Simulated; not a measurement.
**Decaying states in the gap of K2S**

How good a tunnel barrier is K2S, and along which direction does it leak most?

Program: an electronic-structure code. Level of theory: PBE DFT, plane waves, PAW files, in the first sound run; inputs show where later runs differ. Results are calculated unless marked as measured.

### Step 1. The starting structure

Symmetry: P6_3/mmc, No. 194, hexagonal system. The conventional cell has a = 5.303 Å, b = 5.303 Å, c = 7.294 Å, α = 90.00°, β = 90.00°, γ = 120.00°. Nearest to K lie 5 S at 3.06 to 3.65 Å and 6 K at 3.56 Å. K has 6 S at 3.56 Å and 8 K at 3.56 to 3.65 Å nearest. Nearest to S lie 11 K at 3.06 to 3.65 Å. Farther neighbours and most contacts between anions are not listed.

### Step 2. Band edges

The energy window and the wavevectors of the next steps follow from the band edges, so these are searched first, off the mesh as well.

The input, input.yaml:

```yaml
crystal:
  lattice:
    - [5.3027038386, 0.0, 0.0]
    - [-2.6513519193, 4.592276233, 0.0]
    - [0.0, 0.0, 7.293883]
  atoms:
    - { symbol: K, position: [0.6666666667, 0.3333333333, 0.75] }
    - { symbol: K, position: [0.0, 0.0, 0.0] }
    - { symbol: K, position: [0.0, 0.0, 0.5] }
    - { symbol: K, position: [0.3333333333, 0.6666666667, 0.25] }
    - { symbol: S, position: [0.3333333333, 0.6666666667, 0.75] }
    - { symbol: S, position: [0.6666666667, 0.3333333333, 0.25] }
kpoints:
  mp_grid: { grid: [5, 5, 3] }
  band_path: { path: [VBM, CBM], npoints: 30 }
scf:
  occupations: { method: fixed }
hamiltonian:
  xc: pbe
output:
  eigenvalues: true
```

Run with:

```
dft run input.yaml --threads 2 --pin off --max-ram 4096MiB --backend cpu --events-out ev --progress --plain --runs-dir out
```

Numbers of over 12 decimals in the logs are rounded to 6 here.

The log of the run:

```text
Engine: dft, aarch64-unknown-linux-gnu
Pseudopotentials: kind: paw
Pseudopotential: K, paw, valence charge 9, recommended cutoff 420 eV (normal), K.paw
Pseudopotential: S, paw, valence charge 6, recommended cutoff 420 eV (normal), S.paw
Functional definition: PBE
  parameter kappa = 0.804
  parameter beta = 0.066725
  exchange = pbe_x(kappa = kappa, mu = beta*pi^2/3)
  correlation = pbe_c(beta = beta)
Crystal: 6 atoms, lattice volume = 177.617 Å³
Basis set: ecut = 420 eV, 3475 PW (Γ)
Bands: 30, of which v1, the nominal top of the filled ones, is band 24 counted from 1 (23 counted from 0)
Symmetry: 24 space group operations
Space group: P63/mmc (ITA 194), of the structure as read, at distance tolerance 5.6e-5 Å
k-points: 10 of 75
Non-local potential: K, projectors of the file, l = 0: 3, l = 1: 2, l = 2: 2
Non-local potential: S, projectors of the file, l = 0: 2, l = 1: 2, l = 2: 2
PAW form: soft (Blöchl's): semilocal exchange-correlation on the pseudo side does not see the compensation charge
PAW one-centre angular grid: K, 110 points (default); XC on 64 Gauss nodes
PAW one-centre angular grid: S, 110 points (default); XC on 64 Gauss nodes
Initial density: superposition of atomic densities (neutral atoms: chi_scale 0, normalization atom), corrected by the library's trained network
Initial wavefunctions: pseudopotential atomic-orbital guess
Functional: x = pbe(κ = 0.804, μ = 0.219515), c = pbe(β = 0.066725)
SCF iter   1: F=—  HF=-7961.201112 eV  |F-HF|=—  |Δ(HF+E_count)|=         —  Δρ=4.81e-4  dr2=4.24e-4  ethr=1.77e-3  ⟨swp⟩=4.8  Hψ=1092  notcnv=0  defer=36
preconditioner: auto → Resta (q_TF=auto, 2.194 Å⁻¹)  ε∞=2.6  [insulator: Δε(μ)=2.049 eV  Ē_g=13.989 eV  n_scr=22 (ndim 8)  ℏωp=17.6 eV  f_vac=0.000  ε∞_Penn≈2.6]
SCF iter   2: F=—  HF=-7961.198480 eV  |F-HF|=—  |Δ(HF+E_count)|=   2.63e-3  Δρ=2.71e-4  dr2=1.89e-4  ethr=8.84e-7  ⟨swp⟩=2.2  Hψ=642  notcnv=0  defer=40
SCF iter   3: F=—  HF=-7961.198598 eV  |F-HF|=—  |Δ(HF+E_count)|=   1.18e-4  Δρ=1.47e-4  dr2=4.77e-5  ethr=3.94e-7  ⟨swp⟩=2.9  Hψ=536  notcnv=0  defer=40
SCF iter   4: F=—  HF=-7961.198603 eV  |F-HF|=—  |Δ(HF+E_count)|=   4.65e-6  Δρ=6.25e-5  dr2=7.30e-6  ethr=9.95e-8  ⟨swp⟩=2.0  Hψ=345  notcnv=0  defer=26
SCF iter   5: F=—  HF=-7961.198602 eV  |F-HF|=—  |Δ(HF+E_count)|=   5.98e-7  Δρ=1.92e-5  dr2=7.77e-7  ethr=1.52e-8  ⟨swp⟩=2.0  Hψ=412  notcnv=0  defer=26
SCF iter   6: F=-7961.198602 eV  HF=-7961.198602 eV  |F-HF|=8.10e-10  |Δ(HF+E_count)|=   1.71e-7  Δρ=1.97e-6  dr2=7.52e-9  ethr=2.08e-10  ⟨swp⟩=8.9  Hψ=1421  notcnv=0
SCF 1 converged in 6 iterations: F = -7961.198602 eV  dr2 = 7.52e-9
  greatest PAW one-centre occupation: 0.988 electrons in one spin orbital (limit 2), on the K atom at site 3 (counted from 0), in its partial waves of l = 0
NSCF: frozen V_eff on 28 k-points
NSCF: frozen V_eff on 23 k-points
[...]
SCF converged after 6 iterations
Free energy (F): -7961.198602 eV
Harris-Foulkes:  -7961.198602 eV  (|F-HF|=8.10e-10)
Internal energy: -7961.198602 eV  (E = F + TS)
E sigma→0 (E₀):  -7961.198602 eV
Fermi energy:    4.092384 eV
--- Per-component energies (eV) ---
  E_band       = -416.334862
  E_kinetic    = 1230.827796
  E_local      = -2443.036298  (includes V_loc(G=0)·N_el)
  E_nonlocal   = 107.342907
  E_hartree    = 825.533002
  E_xc         = -736.942248
  E_vxc        = -837.123697  (∫ρ·V_xc dr)
  E_paw        = -4327.924429  (= ΣΔE_a)
  E_vpaw       = -125.411926  (= ΣTr[D̂ρ^β])
  E_aug_tail   = -0.000010  (compensation charges beyond the density's cutoff)
  E_ewald      = -2616.999322
  E_smearing   = -0.000000  (= −TS)
  E_closure    = -0.000000  (closes the sum)
  Σ components = -7961.198602   (vs F -7961.198602, Δ=0.00e0)
--- Band table (eV; the first three rows and the last of 10) ---
  k-point 0: bands = [... 20 lower, 3.1942, 3.5585, 3.5585, 4.0924, 6.1462, 8.1353, 8.5936, 8.5936, ... 2 higher]
  k-point 1: bands = [... 20 lower, 3.2729, 3.4533, 3.4533, 3.5416, 6.9007, 8.1341, 8.9056, 8.9510, ... 2 higher]
  k-point 2: bands = [... 20 lower, 3.2316, 3.2774, 3.5816, 3.9388, 6.8828, 8.1884, 8.5747, 8.7617, ... 2 higher]
  k-point 9: bands = [... 20 lower, 3.3062, 3.5201, 3.5454, 3.6112, 7.9380, 8.3480, 9.0873, 9.2004, ... 2 higher]
```

Run time: 11 s. Hardware: 2 threads of Arm Neoverse N1, shared host; peak memory 0.37 GiB.

Numbers from this step:

| Item | Value |
| --- | --- |
| free energy | -7961.1986 eV |
| Fermi energy | 4.092 eV |
| gap on the k-mesh | 2.054 eV |
| gap on path | 2.054 eV, by band count; negative where bands overlap |
| direct gap on path | 2.054 eV |
| edge places on path | 0, 0 1/A along the path |

Levels at VBM (eV): -1.19, -0.90, -0.90, -0.53, -0.53, 0.00, 2.05, 4.04, 4.50, 4.50, 4.67, 4.93.

The searched edges give 2.05 eV, as on the mesh.

### Step 3. Decaying states in the gap

This step: PBE DFT, plane waves, PAW files; complex bands by layer matching along the plane's normal.

The same crystal is laid in a cell whose first two vectors span the (001) plane (indices of the standard conventional cell, whose axes can be ordered otherwise than in the bulk input). At fixed energy and wavevector in the plane the solver finds all kz, real and complex. A few wavevectors are listed, (0, 0) and (0.5, 0) in units of the plane's reciprocal vectors; the slowest state needn't be among them.

The input, input.yaml:

```yaml
crystal:
  lattice:
    - [5.3027038386, 0.0, 0.0]
    - [2.6513519193, 4.592276233, 0.0]
    - [0.0, 0.0, 7.293883]
  atoms:
    - { symbol: K, position: [0.6666666667, 0.6666666667, 0.75] }
    - { symbol: K, position: [0.0, 0.0, 0.0] }
    - { symbol: K, position: [0.0, 0.0, 0.5] }
    - { symbol: K, position: [0.3333333333, 0.3333333333, 0.25] }
    - { symbol: S, position: [0.3333333333, 0.3333333333, 0.75] }
    - { symbol: S, position: [0.6666666667, 0.6666666667, 0.25] }
kpoints:
  mp_grid: { grid: [5, 5, 3] }
scf:
  occupations: { method: fixed }
hamiltonian:
  xc: pbe
output:
  eigenvalues: true
  transmission:
    leads: [[0, 0]]
    kpoints: [[0.0, 0.0], [0.5, 0.0]]
    e_range: [-1.0, 3.05]
    de: 0.08
```

The log of the run:

```text
[...]
Crystal: 6 atoms, lattice volume = 177.617 Å³
Basis set: ecut = 420 eV, 3475 PW (Γ)
Bands: 30, of which v1, the nominal top of the filled ones, is band 24 counted from 1 (23 counted from 0)
Symmetry: 24 space group operations
[...]
k-points: 10 of 75
[...]
SCF iter   1: F=—  HF=-7961.201089 eV  |F-HF|=—  |Δ(HF+E_count)|=         —  Δρ=4.76e-4  dr2=4.01e-4  ethr=1.77e-3  ⟨swp⟩=4.8  Hψ=1092  notcnv=0  defer=36
[...]
SCF iter   6: F=-7961.198602 eV  HF=-7961.198602 eV  |F-HF|=1.40e-9  |Δ(HF+E_count)|=   1.62e-7  Δρ=2.45e-6  dr2=1.01e-8  ethr=2.08e-10  ⟨swp⟩=8.8  Hψ=1481  notcnv=0
SCF 1 converged in 6 iterations: F = -7961.198602 eV  dr2 = 1.01e-8
[...]
transmission: 12 of 24 steps passed
transmission: 24 of 24 steps passed
SCF converged after 6 iterations
Free energy (F): -7961.198602 eV
[...]
Internal energy: -7961.198602 eV  (E = F + TS)
E sigma→0 (E₀):  -7961.198602 eV
Fermi energy:    4.092376 eV
[...]
--- Band table (eV; the first three rows and the last of 10) ---
  k-point 0: bands = [... 20 lower, 3.1942, 3.5585, 3.5585, 4.0924, 6.1462, 8.1353, 8.5936, 8.5936, ... 2 higher]
  k-point 1: bands = [... 20 lower, 3.2729, 3.4533, 3.4533, 3.5416, 6.9007, 8.1341, 8.9056, 8.9510, ... 2 higher]
  k-point 2: bands = [... 20 lower, 3.2316, 3.2774, 3.5816, 3.9388, 6.8828, 8.1884, 8.5747, 8.7617, ... 2 higher]
  k-point 9: bands = [... 20 lower, 3.3062, 3.5201, 3.5454, 3.6112, 7.9380, 8.3480, 9.0873, 9.2004, ... 2 higher]
--- Transmission ---
  basis      : 211 plane waves across, 12 finite elements along
  points     : 2, as listed
  energies   : 51 from -1.000000 to 3.000000 eV about the Fermi level, 0.080000 eV apart; the leads are filled to 1.026900 eV, and channels, transmission and decay are at 1.000000 eV
  crystal 0  : K4S2, at the sites [0, 0], period 7.2939 Å: whole cells are its period
    offset         : up to 0.0000 Å between an atom of the period and one for which it stands
    channels       : 0.000000e0 a spin
    conductance    : none, the energies end too early or step too widely for 300 K: set another output.transmission.e_range or a lower de, or, where they end at an eighth of basis.ecutwfc, a higher one
    slowest decay  : 0.2022 /Å at (0.0000, 0.0000)
```

Wall time 3.6 min (2 threads); peak memory 0.64 GiB.

Numbers from this step:

* level to which the leads are filled: 1.027 eV from the Fermi level
* decay constant at the filling level, zone centre: 0.2022 Å⁻¹
* decay constant at the filling level, slowest listed point: 0.2022 Å⁻¹

K parallel (0, 0); values up to 1.5 1/Å, a degenerate pair printed once or twice; energies at which all values exceed this have no row. The Im kz of the slowest decaying states by energy, zero at the highest filled level on the SCF mesh:

```
energy (eV)  decay 1 (Å⁻¹)  decay 2 (Å⁻¹)  decay 3 (Å⁻¹)  decay 4 (Å⁻¹)
      -1.00          0.310          0.488          0.702           1.13
      -0.84          0.518          0.691           1.13              -
      -0.60          0.546          0.674           1.12           1.49
      -0.36          0.310          0.564          0.656           1.11
      -0.20          0.398          0.572          0.644           1.10
      -0.04          0.452          0.578          0.631           1.09
       0.20          0.127          0.503          0.585          0.610
       0.44          0.172          0.534          0.589          0.589
       0.60          0.188          0.547          0.574          0.590
       0.76          0.198          0.557          0.559          0.591
       1.00          0.202          0.535          0.564          0.590
       1.24          0.197          0.510          0.566          0.588
       1.40          0.187          0.493          0.565          0.586
       1.56          0.171          0.476          0.562          0.583
       1.80          0.132          0.448          0.553          0.578
       2.04         0.0327          0.421          0.542          0.571
       2.20          0.402          0.532          0.566          0.899
       2.36          0.383          0.521          0.561          0.869
       2.60          0.354          0.502          0.552          0.827
       2.84          0.324          0.479          0.541          0.786
       3.00          0.302          0.461          0.533          0.758
```

K parallel (0, 0). Table of Re kz of states that move upwards by energy, zero at the highest filled level on the SCF mesh:

```
energy (eV)  channel 1 (Å⁻¹)  channel 2 (Å⁻¹)  channel 3 (Å⁻¹)
      -1.00            0.345                -                -
      -0.92            0.399                -                -
      -0.76           -0.377            0.390            0.390
      -0.68           -0.350           -0.350           -0.341
      -0.60           -0.307           -0.221           -0.221
      -0.44           -0.244                -                -
      -0.36           -0.213                -                -
      -0.28           -0.182                -                -
      -0.12           -0.111                -                -
      -0.04          -0.0624                -                -
       0.12                -                -                -
       0.20                -                -                -
       0.28                -                -                -
       0.44                -                -                -
       0.52                -                -                -
       0.60                -                -                -
       0.76                -                -                -
       0.84                -                -                -
       0.92                -                -                -
       1.08                -                -                -
       1.16                -                -                -
       1.24                -                -                -
       1.40                -                -                -
       1.48                -                -                -
       1.56                -                -                -
       1.72                -                -                -
       1.80                -                -                -
       1.88                -                -                -
       2.04                -                -                -
       2.12           0.0733                -                -
       2.28            0.141                -                -
       2.36            0.167                -                -
       2.44            0.191                -                -
       2.60            0.235                -                -
       2.68            0.255                -                -
       2.76            0.275                -                -
       2.92            0.314                -                -
       3.00            0.333                -                -
```

K parallel (0.5, 0); values up to 1.5 1/Å, a degenerate pair printed once or twice; energies at which all values exceed this have no row. Im kz of the slowest decaying states against energy, zero at the highest filled level on the SCF mesh:

```
energy (eV)  decay 1 (Å⁻¹)  decay 2 (Å⁻¹)  decay 3 (Å⁻¹)  decay 4 (Å⁻¹)
    -1.0000          0.387          0.849           1.04           1.07
    -0.7600         0.0877          0.261          0.367          0.721
    -0.5200          0.440          0.916           1.01           1.04
    -0.2800          0.243          0.466          0.507          0.968
    -0.0400          0.338          0.481          0.615          0.977
     0.2800          0.403          0.491          0.676          0.935
     0.5200          0.432          0.494          0.699          0.874
     0.7600          0.450          0.492          0.710          0.824
     1.0000          0.460          0.487          0.714          0.783
     1.2400          0.466          0.479          0.713          0.747
     1.4800          0.466          0.467          0.707          0.714
     1.7200          0.451          0.463          0.684          0.698
     1.9600          0.430          0.456          0.655          0.686
     2.2800          0.394          0.442          0.619          0.666
     2.5200          0.358          0.427          0.592          0.647
     2.7600          0.312          0.409          0.566          0.627
     3.0000          0.251          0.387          0.539          0.603
```

At the listed wavevectors the last open channel is at -0.04 eV and the next at +2.12 eV on the grid. At +1.00 eV, the grid energy nearest the filling level (the middle of the gap on the SCF mesh), the slowest state at the listed wavevectors decays with κ = 0.202 Å⁻¹, its amplitude falling by e over 4.9 Å. Through 1 nm of this crystal that state's transmission falls by exp(−2 × 0.202 Å⁻¹ × 10 Å) = 0.018.

### Step 4. Decay over the two-dimensional zone

The listed points could miss the slowest state, so one energy near mid-gap is solved on a mesh of 8×8.

Changes to input.yaml since step 3:

```diff
@@ -20,6 +20,2 @@
   eigenvalues: true
-  transmission:
-    leads: [[0, 0]]
-    kpoints: [[0.0, 0.0], [0.5, 0.0]]
-    e_range: [-1.0, 3.05]
-    de: 0.08
+  transmission: { leads: [[0, 0]], kmesh: [8, 8], e_range: [1.03, 1.04], de: 0.05 }
```

The log of the run:

```text
[...]
Crystal: 6 atoms, lattice volume = 177.617 Å³
Basis set: ecut = 420 eV, 3475 PW (Γ)
Bands: 30, of which v1, the nominal top of the filled ones, is band 24 counted from 1 (23 counted from 0)
Symmetry: 24 space group operations
[...]
k-points: 10 of 75
[...]
SCF iter   1: F=—  HF=-7961.201089 eV  |F-HF|=—  |Δ(HF+E_count)|=         —  Δρ=4.76e-4  dr2=4.01e-4  ethr=1.77e-3  ⟨swp⟩=4.8  Hψ=1092  notcnv=0  defer=36
[...]
SCF iter   6: F=-7961.198602 eV  HF=-7961.198602 eV  |F-HF|=1.40e-9  |Δ(HF+E_count)|=   1.62e-7  Δρ=2.45e-6  dr2=1.01e-8  ethr=2.08e-10  ⟨swp⟩=8.8  Hψ=1481  notcnv=0
SCF 1 converged in 6 iterations: F = -7961.198602 eV  dr2 = 1.01e-8
[...]
transmission: 36 of 90 steps passed
transmission: 72 of 90 steps passed
transmission: 90 of 90 steps passed
SCF converged after 6 iterations
Free energy (F): -7961.198602 eV
[...]
Internal energy: -7961.198602 eV  (E = F + TS)
E sigma→0 (E₀):  -7961.198602 eV
Fermi energy:    4.092376 eV
[...]
--- Band table (eV; the first three rows and the last of 10) ---
  k-point 0: bands = [... 20 lower, 3.1942, 3.5585, 3.5585, 4.0924, 6.1462, 8.1353, 8.5936, 8.5936, ... 2 higher]
  k-point 1: bands = [... 20 lower, 3.2729, 3.4533, 3.4533, 3.5416, 6.9007, 8.1341, 8.9056, 8.9510, ... 2 higher]
  k-point 2: bands = [... 20 lower, 3.2316, 3.2774, 3.5816, 3.9388, 6.8828, 8.1884, 8.5747, 8.7617, ... 2 higher]
  k-point 9: bands = [... 20 lower, 3.3062, 3.5201, 3.5454, 3.6112, 7.9380, 8.3480, 9.0873, 9.2004, ... 2 higher]
--- Transmission ---
  basis      : 211 plane waves across, 9 finite elements along
  points     : 10, standing for a mesh of 8 x 8
  energies   : 1 from 1.030000 to 1.030000 eV about the Fermi level; the leads are filled to 1.026900 eV, and channels, transmission and decay are at 1.030000 eV
  crystal 0  : K4S2, at the sites [0, 0], period 7.2939 Å: whole cells are its period
[...]
channels       : 0.000000e0 a spin
    conductance    : none, crystal 0 has no channel at the energies, or these end too early or step too widely for 300 K: set another output.transmission.e_range or a lower de, or, where they end at an eighth of basis.ecutwfc, a higher one
    slowest decay  : 0.2021 /Å at (0.0000, 0.0000)
```

Run time: 2.1 min. Hardware: 2 threads; peak memory 0.71 GiB; 60 s of CPU time.

Numbers from this step:

```yaml
least_decay_constant_on_the_mesh: 0.2021 Å⁻¹
```

Slowest decay constant (1/Å; 0 where a channel is open) over k1 and k2. At 1.0300 eV from the Fermi level.

Values, 8 rows by 8 columns:
```
0.484 0.476 0.476 0.484 0.453 0.406 0.406 0.453
0.450 0.476 0.450 0.406 0.355 0.326 0.355 0.406
0.484 0.484 0.406 0.326 0.253 0.253 0.326 0.406
0.461 0.453 0.355 0.253 0.202 0.253 0.355 0.453
0.484 0.406 0.326 0.253 0.253 0.326 0.406 0.484
0.450 0.406 0.355 0.326 0.355 0.406 0.450 0.476
0.484 0.453 0.406 0.406 0.453 0.484 0.476 0.476
0.461 0.484 0.450 0.484 0.461 0.484 0.450 0.484
```
Columns: k1 (b1) from -0.5 to 0.375; rows upwards: k2 (b2) from -0.5 to 0.375.

The least value on the mesh is 0.202 Å⁻¹ at +1.03 eV. At that energy the listed points give about 0.202 Å⁻¹ by interpolation, so the mesh holds no clearly slower state.

[end of part 1 of 4]

[Logs are printed without paths, hosts, clocks, repeated set-up lines and the standing remarks that a program may print on its own settings, such as how far it seeks lower states.]

[Hosts, paths, dates, database ids (printed as entryN), source tags and the programs' standing remarks are cut or masked in the printed files.]
